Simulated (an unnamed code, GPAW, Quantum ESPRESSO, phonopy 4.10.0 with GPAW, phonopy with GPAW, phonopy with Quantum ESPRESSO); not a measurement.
# CaO (Lime): converging finite-displacement phonons, part 2 of 2

Which setting is enough for the force constants of CaO (Lime)?

Quantum ESPRESSO 7.5; DFT PBE, scalar-relativistic, plane waves, JTH PAW pseudopotentials (first level; the others are named where they enter).

So far, highest optical zone-centre mode (no LO-TO term) (cm⁻¹): step 5 (force constants by phonopy, Quantum ESPRESSO PBE (own cell)) 256; step 7 (from forces to phonons, cutoff 800 eV, PBE, phonopy 4.10.0 with GPAW) 264.

## Step 10: Force constants by phonopy, cutoff 200 eV

Level of this step: DFT PBE, scalar-relativistic, plane waves, GPAW PAW setups (phonopy 4.10.0 with GPAW).

File phonons.py:

```python
import numpy as np
import phonopy

ph = phonopy.load('phonopy_disp.yaml', produce_fc=False, is_nac=False)
f = np.load('forces.npy')
ph.forces = f - f.mean(axis=1, keepdims=True)
ph.produce_force_constants()
ph.symmetrize_force_constants()
ph.run_qpoints([[0, 0, 0]])
print('THz', np.round(ph.qpoints.frequencies[0], 3))
ph.set_irreps([0, 0, 0], degeneracy_tolerance=0.05)
ph.show_irreps()
```

On the command line:

```bash
python phonons.py
```

The program printed:

```text
THz [0.    0.    0.    8.438 8.438 8.438]

-------------------------------
  Irreducible representations
-------------------------------
q-point: [0. 0. 0.]
Point group: m-3m
Point group at q-point: m-3m

Original rotation matrices:

     1         2         3         4         5         6
 --------  --------  --------  --------  --------  --------
  1  0  0  -1  0  0   1  1  1  -1 -1 -1   0  1  0   0 -1  0
  0  1  0   0 -1  0   0  0 -1   0  0  1   1  0  0  -1  0  0
  0  0  1   0  0 -1  -1  0  0   1  0  0  -1 -1 -1   1  1  1

     7         8         9        10        11        12
 --------  --------  --------  --------  --------  --------
[...]
13        14        15        16        17        18
 --------  --------  --------  --------  --------  --------
[...]
37        38        39        40        41        42
[...]
43        44        45        46        47        48
[...]
Transformation matrix:

-0.500  0.000 -0.500
 0.000  0.500  0.500
 0.500  0.500  0.000

Rotation matrices after transformation matrix:

[...]
C4        S4       C4^2       sgh       C2        sgd
[...]
C4^2       sgh       C2        sgd       C3        S6
[...]
C2        sgd       C3        S6        C4        S4
[...]
C3        S6        C2        sgd       C3        S6
[...]
C4        S4        C3        S6        C4        S4
[...]
C3        S6        C2        sgd       C3        S6
 --------  --------  --------  --------  --------  --------
[...]
C2        sgd       C3        S6        C4        S4
 --------  --------  --------  --------  --------  --------
[...]
0  0 -1   0  0  1   0  0 -1   0  0  1   0  0 -1   0  0  1
  0 -1  0   0  1  0  -1  0  0   1  0  0   0  1  0   0 -1  0

Character table:

  1 (  -0.000): T1u
    ( 3,   0.0) ( 3, 180.0) ( 1,   0.0) ( 1, 180.0) ( 1, 180.0) ( 1,   0.0)
    ( 1,   0.0) ( 1, 180.0) ( 1, 180.0) ( 1,   0.0) ( 1, 180.0) ( 1,   0.0)
    ( 1, 180.0) ( 1,   0.0) ( 1, 180.0) ( 1,   0.0) ( 0,   0.0) ( 0,   0.0)
[...]
4 (   8.438): T1u
[...]
( 0,   0.0) ( 0,   0.0) ( 1, 180.0) ( 1,   0.0) ( 0,   0.0) ( 0,   0.0)
    ( 1, 180.0) ( 1,   0.0) ( 0,   0.0) ( 0,   0.0) ( 1,   0.0) ( 1, 180.0)
```

The highest optical mode goes from 256 cm⁻¹ in the first run to 281 cm⁻¹ in the same cell.

## Step 11: The two compared: Quantum ESPRESSO PBE JTH PAW 50 (own cell) and GPAW PBE 200

Numbers from this step:

```
root-mean-square difference : 25.34 cm⁻¹
largest difference          : 25.34 cm⁻¹
```

Optical modes, paired by symmetry label. Frequencies side by side, by row:

| q (reciprocal lattice) | mode | Quantum ESPRESSO PBE JTH PAW 50 (own cell) (cm⁻¹) | GPAW PBE 200 (cm⁻¹) |
| --- | --- | --- | --- |
| 0 0 0 | 4 | 256.1 | 281.4 |
| 0 0 0 | 5 | 256.1 | 281.4 |
| 0 0 0 | 6 | 256.1 | 281.4 |

The largest difference on the solved modes is 25.3 cm⁻¹, 9.9 % of the first level's highest frequency, on a mode that goes from 256 to 281 cm⁻¹.

## Step 12: Displaced cells, cutoff 300 eV

File forces.py:

```python
import os
import numpy as np
from ase.io import read, write
from gpaw import GPAW, PW, FermiDirac
from glob import glob
from ase.parallel import parprint, world

def calculator(label):
    return GPAW(mode=PW(300), xc='PBE', kpts={'size': (8, 8, 8), 'gamma': True}, occupations=FermiDirac(0.01),
                convergence={'forces': 1e-4, 'density': 1e-7}, maxiter=200, txt=label + '.txt')

forces = []
for name in sorted(glob('POSCAR-*')):
    atoms = read(name, format='vasp')
    atoms.calc = calculator(name.replace('POSCAR', 'disp'))
    forces.append(atoms.get_forces())
    parprint(name, 'energy', round(atoms.get_potential_energy(), 6), 'eV  largest force', round(float(abs(forces[-1]).max()), 5), 'eV/A', flush=True)
if world.rank == 0:
    np.save('forces.npy', np.array(forces))
```

File POSCAR:

```
Ca O 
 1.0000000000000000
    -2.4140543000000005    0.0000000000000000    2.4140543000000005
     0.0000000000000000    2.4140543000000014    2.4140543000000001
    -2.4140543000000005    2.4140543000000014    0.0000000000000000
 Ca  O  
   1   1
Direct
 -0.0000000000000000  0.0000000000000000 -0.0000000000000000
  0.5000000000000000  0.5000000000000000  0.5000000000000000
```

File displace.py:

```python
import phonopy
from phonopy.interface.calculator import read_crystal_structure, write_supercells_with_displacements

cell, info = read_crystal_structure('POSCAR', interface_mode='vasp')
ph = phonopy.Phonopy(cell, supercell_matrix=[1, 1, 1], primitive_matrix='P')
ph.generate_displacements(distance=0.02)
write_supercells_with_displacements('vasp', ph.supercell, ph.supercells_with_displacements)
ph.save('phonopy_disp.yaml')
print(len(ph.supercells_with_displacements), 'displaced supercells of', len(ph.supercell), 'atoms')
```

On the command line:

```bash
python displace.py
mpirun -n 2 gpaw python forces.py
```

The program printed:

```text
POSCAR-001 energy -5.87338 eV  largest force 0.03913 eV/A
POSCAR-002 energy -5.873364 eV  largest force 0.04024 eV/A
```

The largest force component is 0.040 eV/Å.

## Step 13: Force constants by phonopy, cutoff 300 eV

phonons.py is that of step 10.

On the command line:

```bash
python phonons.py
```

The program printed:

```text
THz [-0.    -0.    -0.     7.717  7.717  7.717]

-------------------------------
  Irreducible representations
-------------------------------
q-point: [0. 0. 0.]
Point group: m-3m
Point group at q-point: m-3m

Original rotation matrices:

     1         2         3         4         5         6
 --------  --------  --------  --------  --------  --------
  1  0  0  -1  0  0   1  1  1  -1 -1 -1   0  1  0   0 -1  0
  0  1  0   0 -1  0   0  0 -1   0  0  1   1  0  0  -1  0  0
  0  0  1   0  0 -1  -1  0  0   1  0  0  -1 -1 -1   1  1  1

     7         8         9        10        11        12
 --------  --------  --------  --------  --------  --------
[...]
13        14        15        16        17        18
 --------  --------  --------  --------  --------  --------
[...]
37        38        39        40        41        42
[...]
43        44        45        46        47        48
[...]
Transformation matrix:

-0.500  0.000 -0.500
 0.000  0.500  0.500
 0.500  0.500  0.000

[...]
C4        S4       C4^2       sgh       C2        sgd
[...]
C4^2       sgh       C2        sgd       C3        S6
[...]
C2        sgd       C3        S6        C4        S4
[...]
C3        S6        C2        sgd       C3        S6
[...]
C4        S4        C3        S6        C4        S4
[...]
C3        S6        C2        sgd       C3        S6
 --------  --------  --------  --------  --------  --------
[...]
C2        sgd       C3        S6        C4        S4
 --------  --------  --------  --------  --------  --------
[...]
0  0 -1   0  0  1   0  0 -1   0  0  1   0  0 -1   0  0  1
  0 -1  0   0  1  0  -1  0  0   1  0  0   0  1  0   0 -1  0

Character table:

  1 (  -0.000): T1u
    ( 3,   0.0) ( 3, 180.0) ( 1,   0.0) ( 1, 180.0) ( 1, 180.0) ( 1,   0.0)
    ( 1,   0.0) ( 1, 180.0) ( 1, 180.0) ( 1,   0.0) ( 1, 180.0) ( 1,   0.0)
    ( 1, 180.0) ( 1,   0.0) ( 1, 180.0) ( 1,   0.0) ( 0,   0.0) ( 0,   0.0)
[...]
4 (   7.717): T1u
[...]
( 0,   0.0) ( 0,   0.0) ( 1, 180.0) ( 1,   0.0) ( 0,   0.0) ( 0,   0.0)
    ( 1, 180.0) ( 1,   0.0) ( 0,   0.0) ( 0,   0.0) ( 1,   0.0) ( 1, 180.0)
```

The highest optical mode goes from 256.1 cm⁻¹ in the first run to 257.4 cm⁻¹ in the same cell.

## Step 14: The two compared: Quantum ESPRESSO PBE JTH PAW 50 (own cell) and GPAW PBE 300

Modes are paired by rank here, not by symmetry.

Numbers from this step:

* root-mean-square difference: 1.31 cm⁻¹
* largest difference: 1.31 cm⁻¹

Mode numbers are those of the first run; the acoustic modes at Γ are left out. Frequencies side by side, by row:

```csv
q (reciprocal lattice),mode,Quantum ESPRESSO PBE JTH PAW 50 (own cell) (cm⁻¹),GPAW PBE 300 (cm⁻¹)
0 0 0,4,256.1,257.4
0 0 0,5,256.1,257.4
0 0 0,6,256.1,257.4
```

The largest difference on the solved modes is 1.31 cm⁻¹, 0.51 % of the first level's highest frequency.

## Step 15: Forces on displaced atoms, cutoff 400 eV

Edit forces.py of step 12 so:

```diff
@@ -8,3 +8,3 @@
 def calculator(label):
-    return GPAW(mode=PW(300), xc='PBE', kpts={'size': (8, 8, 8), 'gamma': True}, occupations=FermiDirac(0.01),
+    return GPAW(mode=PW(400), xc='PBE', kpts={'size': (8, 8, 8), 'gamma': True}, occupations=FermiDirac(0.01),
                 convergence={'forces': 1e-4, 'density': 1e-7}, maxiter=200, txt=label + '.txt')
```

POSCAR is that of step 12.

displace.py is that of step 12.

On the command line:

```bash
python displace.py
mpirun -n 2 gpaw python forces.py
```

The program printed:

```text
POSCAR-001 energy -11.269205 eV  largest force 0.04377 eV/A
POSCAR-002 energy -11.269194 eV  largest force 0.04433 eV/A
```

The largest force component is 0.044 eV/Å.

## Step 16: From forces to phonons, cutoff 400 eV

phonons.py is that of step 13.

On the command line:

```bash
python phonons.py
```

The program printed:

```text
THz [-0.     0.     0.     8.143  8.143  8.143]

-------------------------------
  Irreducible representations
-------------------------------
q-point: [0. 0. 0.]
Point group: m-3m
Point group at q-point: m-3m

Original rotation matrices:

     1         2         3         4         5         6
 --------  --------  --------  --------  --------  --------
  1  0  0  -1  0  0   1  1  1  -1 -1 -1   0  1  0   0 -1  0
  0  1  0   0 -1  0   0  0 -1   0  0  1   1  0  0  -1  0  0
  0  0  1   0  0 -1  -1  0  0   1  0  0  -1 -1 -1   1  1  1

     7         8         9        10        11        12
 --------  --------  --------  --------  --------  --------
[...]
13        14        15        16        17        18
 --------  --------  --------  --------  --------  --------
[...]
37        38        39        40        41        42
[...]
43        44        45        46        47        48
[...]
Transformation matrix:

-0.500  0.000 -0.500
 0.000  0.500  0.500
 0.500  0.500  0.000

[...]
C4        S4       C4^2       sgh       C2        sgd
[...]
C4^2       sgh       C2        sgd       C3        S6
[...]
C2        sgd       C3        S6        C4        S4
[...]
C3        S6        C2        sgd       C3        S6
[...]
C4        S4        C3        S6        C4        S4
[...]
C3        S6        C2        sgd       C3        S6
 --------  --------  --------  --------  --------  --------
[...]
C2        sgd       C3        S6        C4        S4
 --------  --------  --------  --------  --------  --------
[...]
0  0 -1   0  0  1   0  0 -1   0  0  1   0  0 -1   0  0  1
  0 -1  0   0  1  0  -1  0  0   1  0  0   0  1  0   0 -1  0

Character table:

  1 (  -0.000): T1u
    ( 3,   0.0) ( 3, 180.0) ( 1,   0.0) ( 1, 180.0) ( 1, 180.0) ( 1,   0.0)
    ( 1,   0.0) ( 1, 180.0) ( 1, 180.0) ( 1,   0.0) ( 1, 180.0) ( 1,   0.0)
    ( 1, 180.0) ( 1,   0.0) ( 1, 180.0) ( 1,   0.0) ( 0,   0.0) ( 0,   0.0)
[...]
4 (   8.143): T1u
[...]
( 0,   0.0) ( 0,   0.0) ( 1, 180.0) ( 1,   0.0) ( 0,   0.0) ( 0,   0.0)
    ( 1, 180.0) ( 1,   0.0) ( 0,   0.0) ( 0,   0.0) ( 1,   0.0) ( 1, 180.0)
```

The highest optical mode goes from 256 cm⁻¹ in the first run to 272 cm⁻¹ in the same cell.

## Step 17: Side by side: Quantum ESPRESSO PBE JTH PAW 50 (own cell) and GPAW PBE 400

Worked out from the results:

```
root-mean-square difference : 15.52 cm⁻¹
largest difference          : 15.52 cm⁻¹
```

Optical modes, paired by symmetry label. Frequencies side by side, by row:

| q (reciprocal lattice) | mode | Quantum ESPRESSO PBE JTH PAW 50 (own cell) (cm⁻¹) | GPAW PBE 400 (cm⁻¹) |
| --- | --- | --- | --- |
| 0 0 0 | 4 | 256.1 | 271.6 |
| 0 0 0 | 5 | 256.1 | 271.6 |
| 0 0 0 | 6 | 256.1 | 271.6 |

The largest difference on the solved modes is 15.5 cm⁻¹, 6.1 % of the first level's highest frequency, on a mode that goes from 256 to 272 cm⁻¹.

## Step 18: Forces on displaced atoms, cutoff 550 eV

Edit forces.py of step 15 so:

```diff
@@ -8,3 +8,3 @@
 def calculator(label):
-    return GPAW(mode=PW(400), xc='PBE', kpts={'size': (8, 8, 8), 'gamma': True}, occupations=FermiDirac(0.01),
+    return GPAW(mode=PW(550), xc='PBE', kpts={'size': (8, 8, 8), 'gamma': True}, occupations=FermiDirac(0.01),
                 convergence={'forces': 1e-4, 'density': 1e-7}, maxiter=200, txt=label + '.txt')
```

POSCAR is that of step 15.

displace.py is that of step 15.

On the command line:

```bash
python displace.py
mpirun -n 2 gpaw python forces.py
```

The program printed:

```text
POSCAR-001 energy -12.920587 eV  largest force 0.04107 eV/A
POSCAR-002 energy -12.920586 eV  largest force 0.04115 eV/A
```

The largest force component is 0.041 eV/Å.

## Step 19: Force constants by phonopy, cutoff 550 eV

phonons.py is that of step 16.

On the command line:

```bash
python phonons.py
```

The program printed:

```text
THz [0.    0.    0.    7.881 7.881 7.881]

-------------------------------
  Irreducible representations
-------------------------------
q-point: [0. 0. 0.]
Point group: m-3m
Point group at q-point: m-3m

Original rotation matrices:

     1         2         3         4         5         6
 --------  --------  --------  --------  --------  --------
  1  0  0  -1  0  0   1  1  1  -1 -1 -1   0  1  0   0 -1  0
  0  1  0   0 -1  0   0  0 -1   0  0  1   1  0  0  -1  0  0
  0  0  1   0  0 -1  -1  0  0   1  0  0  -1 -1 -1   1  1  1

     7         8         9        10        11        12
 --------  --------  --------  --------  --------  --------
[...]
13        14        15        16        17        18
 --------  --------  --------  --------  --------  --------
[...]
37        38        39        40        41        42
[...]
43        44        45        46        47        48
[...]
Transformation matrix:

-0.500  0.000 -0.500
 0.000  0.500  0.500
 0.500  0.500  0.000

Rotation matrices after transformation matrix:

[...]
C4        S4       C4^2       sgh       C2        sgd
[...]
C4^2       sgh       C2        sgd       C3        S6
[...]
C2        sgd       C3        S6        C4        S4
[...]
C3        S6        C2        sgd       C3        S6
[...]
C4        S4        C3        S6        C4        S4
[...]
C3        S6        C2        sgd       C3        S6
 --------  --------  --------  --------  --------  --------
[...]
C2        sgd       C3        S6        C4        S4
 --------  --------  --------  --------  --------  --------
[...]
0  0 -1   0  0  1   0  0 -1   0  0  1   0  0 -1   0  0  1
  0 -1  0   0  1  0  -1  0  0   1  0  0   0  1  0   0 -1  0

Character table:

  1 (  -0.000): T1u
    ( 3,   0.0) ( 3, 180.0) ( 1,   0.0) ( 1, 180.0) ( 1, 180.0) ( 1,   0.0)
    ( 1,   0.0) ( 1, 180.0) ( 1, 180.0) ( 1,   0.0) ( 1, 180.0) ( 1,   0.0)
    ( 1, 180.0) ( 1,   0.0) ( 1, 180.0) ( 1,   0.0) ( 0,   0.0) ( 0,   0.0)
[...]
4 (   7.881): T1u
[...]
( 0,   0.0) ( 0,   0.0) ( 1, 180.0) ( 1,   0.0) ( 0,   0.0) ( 0,   0.0)
    ( 1, 180.0) ( 1,   0.0) ( 0,   0.0) ( 0,   0.0) ( 1,   0.0) ( 1, 180.0)
```

The highest optical mode goes from 256 cm⁻¹ in the first run to 263 cm⁻¹ in the same cell.

## Step 20: The two compared: Quantum ESPRESSO PBE JTH PAW 50 (own cell) and GPAW PBE 550

Worked out from the results:

```
root-mean-square difference : 6.76 cm⁻¹
largest difference          : 6.76 cm⁻¹
```

Optical modes, paired by symmetry label. Frequencies side by side, by row:

| q (reciprocal lattice) | mode | Quantum ESPRESSO PBE JTH PAW 50 (own cell) (cm⁻¹) | GPAW PBE 550 (cm⁻¹) |
| --- | --- | --- | --- |
| 0 0 0 | 4 | 256.1 | 262.9 |
| 0 0 0 | 5 | 256.1 | 262.9 |
| 0 0 0 | 6 | 256.1 | 262.9 |

The largest difference on the solved modes is 6.8 cm⁻¹, 2.6 % of the first level's highest frequency, on a mode that goes from 256 to 263 cm⁻¹.

## Step 21: All levels side by side

Results are set side by side.

Optical modes at the zone centre, no LO-TO term. Levels:

```
                                     level  volume (Å³/atom)  highest (cm⁻¹)  median (cm⁻¹)  lowest optical (cm⁻¹)  imaginary modes
Quantum ESPRESSO PBE JTH PAW 50 (own cell)             14.07           256.1          256.1                  256.1                0
                              GPAW PBE 800             14.07           263.9          263.9                  263.9                0
                              GPAW PBE 200             14.07           281.4          281.4                  281.4                0
                              GPAW PBE 300             14.07           257.4          257.4                  257.4                0
                              GPAW PBE 400             14.07           271.6          271.6                  271.6                0
                              GPAW PBE 550             14.07           262.9          262.9                  262.9                0
```

The highest mode spans 256.1 to 281.4 cm⁻¹ over the rows.

## Step 22: Outcome

```yaml
space_group_after_relaxation: Fm-3m
highest_and_lowest_optical_mode_quantum_espresso_pbe_jth_paw_50_own_cell: 256 and 256 cm⁻¹
highest_and_lowest_optical_mode_gpaw_pbe_800: 264 and 264 cm⁻¹
highest_and_lowest_optical_mode_gpaw_pbe_200: 281 and 281 cm⁻¹
highest_and_lowest_optical_mode_gpaw_pbe_300: 257 and 257 cm⁻¹
highest_and_lowest_optical_mode_gpaw_pbe_400: 272 and 272 cm⁻¹
highest_and_lowest_optical_mode_gpaw_pbe_550: 263 and 263 cm⁻¹
highest_optical_zone_centre_mode_no_lo_to_term_first_level: 256.1 cm⁻¹
```

Beside GPAW PBE 800, GPAW PBE 550 holds all modes within the tolerance of 3 cm⁻¹, while GPAW PBE 200 moves one by 17.6 cm⁻¹. Against the plane-wave reference GPAW PBE 800 misses by 3.0 % of its highest frequency (root mean square), an offset that the series doesn't resolve (program, basis, potentials); GPAW PBE 300 comes nearer, at 0.51 %. With Quantum ESPRESSO PBE the optical modes of CaO (Lime) at the zone centre lie at 256 cm⁻¹, so it is stable at Γ. Without the LO-TO term the highest polar mode is the transverse one. No row of the table has an imaginary mode at the zone centre; other wavevectors were not solved. All members share one cell. These are harmonic frequencies at zero temperature: anharmonic shifts and linewidths and thermal expansion are left out.

[Host names and launcher messages were left out of these logs when they were recorded.]

[Logs are printed without paths, hosts, clocks, repeated set-up lines and the standing remarks that a program may print on its own settings, such as how far it seeks lower states.]

[Hosts, paths, dates, database ids (printed as entryN), source tags and the programs' standing remarks are cut or masked in the printed files.]
